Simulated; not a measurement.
Rows from a G0W0 calculation on SiO2 (I2_12_12_1) (G0W0 on LDA, plane waves, PAW; PAW set soft_1; 4×4×4 mesh, 1671 empty bands, screening to 100 eV, PAW set soft_1 files), in eV. Spin-orbit coupling is left out.

```tsv
row	k	band	start	Σx	Σc at the solution	Vxc
A	(0.000, 0.000, -0.500)	c1	11.026	-8.830	-4.369	-15.084
B	(0.000, 0.000, -0.500)	v1	2.735	-26.760	4.316	-20.942
C	Γ	c1	8.136	-8.953	-3.775	-14.185
D	Γ	v1	2.688	-26.567	4.286	-20.764
E	(0.000, 0.000, -0.500)	c2	11.070	-8.629	-4.348	-14.844
F	Γ	c2	10.274	-6.169	-3.970	-11.726
```

**Question.** Give the quasiparticle energies and the shift of each level.

The quasiparticle equation reads E = start + Σx + Σc(E) − Vxc.

```tsv
row	E (eV)	shift (eV)
A	12.911	+1.885
B	1.233	−1.503
C	9.593	+1.457
D	1.172	−1.517
E	12.937	+1.867
F	11.861	+1.587
```

The gap over the computed points goes from 5.40 eV to 8.36 eV.

Limits: not at the basis limit.

Cost of the run (G0W0, LDA, SiO2, 12 atoms, k-mesh 4×4×4, cutoff 420 eV, 1671 empty bands, screening cutoff 100 eV, contour deformation): 7.9 min of wall time on 1 × NVIDIA H100 80GB HBM3 (shared by up to 6 runs) with 3 threads of AMD EPYC 7R13 (Zen 3), shared host.

[Paths, hosts, dates, memory and timing lines, banners, echoed tables and standing remarks are left out of the program output.]

[Logs are printed without paths, hosts, clocks, repeated set-up lines and the standing remarks that a program may print on its own settings, such as how far it seeks lower states.]

[Runs of the session that timed out or met a known fault of the program may be left out.]

[Cells called generated may have been cut or substituted from an entry of the Crystallography Open Database or the Materials Project.]

[Hosts, paths, dates, database ids (printed as entryN), source tags and the programs' standing remarks are cut or masked in the printed files.]
